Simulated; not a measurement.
The system is YbSb2 (Cmcm), space group Cmcm.

Symmetry: Cmcm, No. 63, orthorhombic system. Conventional cell: a = 4.384 Å, b = 16.236 Å, c = 4.286 Å, α = 90.00°, β = 90.00°, γ = 90.00°. Nearest to Yb lie 10 Sb at 3.12 to 3.49 Å. Nearest to Sb lie 2 Sb at 3.01 Å and 6 Yb at 3.12 to 3.49 Å. Nearest to Sb lie 4 Sb at 3.07 Å and 4 Yb at 3.22 to 3.25 Å. Farther neighbours are not listed.

```cif
data_structure
_symmetry_space_group_name_H-M 'P 1'
_symmetry_Int_Tables_number 1
_cell_length_a 8.4086
_cell_length_b 8.4086
_cell_length_c 4.2863
_cell_angle_alpha 90.000
_cell_angle_beta 90.000
_cell_angle_gamma 149.779
_cell_volume 152.54
loop_
_atom_site_label
_atom_site_type_symbol
_atom_site_fract_x
_atom_site_fract_y
_atom_site_fract_z
_atom_site_occupancy
Yb1 Yb 0.89810 0.10190 0.75000 1
Yb2 Yb 0.10190 0.89810 0.25000 1
Sb3 Sb 0.56517 0.43483 0.75000 1
Sb4 Sb 0.43483 0.56517 0.25000 1
Sb5 Sb 0.25240 0.74760 0.75000 1
Sb6 Sb 0.74760 0.25240 0.25000 1
```

Computed with an electronic-structure code: DFT PBEsol, scalar-relativistic, plane waves, PAW; PAW set soft_1. Settings: cutoff 420 eV, 6×6×6 k-mesh, Methfessel-Paxton occupations, smearing width 0.2 eV, 8×8×8 scattering mesh, 2×2×2 q-mesh, PAW set soft 1. The resistivity is not converged: the component that moves most changes by 83 % between the two finest meshes at 300 K.

Phonon-limited, linearised Boltzmann equation on a 8x8x8 mesh.

What does the calculation give for the resistivity against temperature?

Above the Debye range the phonon population grows as T, and so does the scattering: the resistivity is close to linear in T. The resistivity is 13.9 μΩ cm at 300 K (along x), going as T^1.1 above 200 K; 37.9 μΩ cm at 300 K (along y), going as T^1.0 above 200 K; 12.1 μΩ cm at 300 K (along z), going as T^1.1 above 200 K.

The resistivity by temperature; values in μΩ cm:

```
temperature (K)  along x  along y  along z
             20     0.07     0.29   0.0638
             50     1.09     3.57    0.985
             80     2.66     8.05     2.42
            100     3.72     11.0     3.37
            150     6.27     18.0     5.62
            200     8.78     24.7     7.80
            273     12.5     34.4     11.0
            300     13.9     37.9     12.1
            400     19.2     50.8     16.6
            500     24.8     63.9     21.1
            600     30.5     77.5     25.9
            800     42.6      106     35.8
```

Cost of the run (DFPT phonons and electron-phonon coupling, PBEsol, YbSb2, 6 atoms, k-mesh 6×6×6, cutoff 420 eV, q-mesh 2×2×2, dense mesh 8×8×8): 56 min of wall time on 8 threads of Arm Neoverse V1, shared host.

[Logs are printed without paths, hosts, clocks, repeated set-up lines and the standing remarks that a program may print on its own settings, such as how far it seeks lower states.]

[Hosts, paths, dates, database ids (printed as entryN), source tags and the programs' standing remarks are cut or masked in the printed files.]
